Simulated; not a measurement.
**How BaHoFe2O5 absorbs and reflects light**

Symmetry: Pmmm, No. 47, orthorhombic system. Conventional cell: a = 3.929 Å, b = 3.934 Å, c = 7.578 Å, α = 90.00°, β = 90.00°, γ = 90.00°. Nearest to Ho lie 8 O at 2.41 to 2.43 Å. Nearest to Ba lie 12 O at 2.78 to 3.09 Å. Nearest to Fe lie 5 O at 2.00 Å. Nearest to O lie 2 Fe at 2.00 Å and 2 Ho at 2.43 Å and 2 Ba at 3.07 Å. O has 2 Fe at 2.00 Å and 2 Ho at 2.41 Å and 2 Ba at 3.09 Å nearest. O has 2 Fe at 2.00 Å and 4 Ba at 2.78 Å nearest. Farther neighbours and most contacts between anions are not listed.

```
method                                                       : DFT, PBE, plane-wave PAW, default files, scalar-relativistic, independent-particle optical response without local fields
program                                                      : unnamed code
settings                                                     : response mesh 6×6×4, line width 0.1 eV, cutoff 420 eV, Fermi-Dirac occupations, smearing width 0.05 eV, collinear spin, starting moments 4 0 3 3 0 0 0 0 0 μB
cost                                                         : 1 run, 67 min in all on 4 threads of Intel Xeon at 2.50GHz (Skylake/Cascade Lake), shared host (the runs of this entry)
notes                                                        : In doubt: warnings of the run leave room for a lower electronic state, so energies may not be the lowest and differences between runs may mislead; a part-filled 4f shell, where there is one, can sit in one of many states, so energies may not be the lowest and differences between runs may mislead. The run is spin-polarised, with a total moment of 11.99 μB a cell (absolute 12.06). The program’s warnings: look outside group, optics on partly filled bands and other magnetic order. The Fermi-Dirac width of 0.05 eV acts as an electron temperature of 580 K in the carriers’ term. [rest of the remark cut]
main peak of the optical conductivity above 1 eV, first axis : 10.3 eV
Drude plasma energy, first axis                              : 3.05 eV
```

At this level (PBE, independent particles) BaHoFe2O5 is a metal with a Drude plasma energy of 3.0 eV along x, 3.1 eV along y and 0.9 eV along z; it reflects 11 % at 550 nm for E ∥ x. Along x the bare Drude plasma energy is 3.0 eV; Re ε first rises through zero at 1.67 eV, far lower, because interband transitions screen the carriers.

[Logs are printed without paths, hosts, clocks, repeated set-up lines and the standing remarks that a program may print on its own settings, such as how far it seeks lower states.]

[Hosts, paths, dates, database ids (printed as entryN), source tags and the programs' standing remarks are cut or masked in the printed files.]
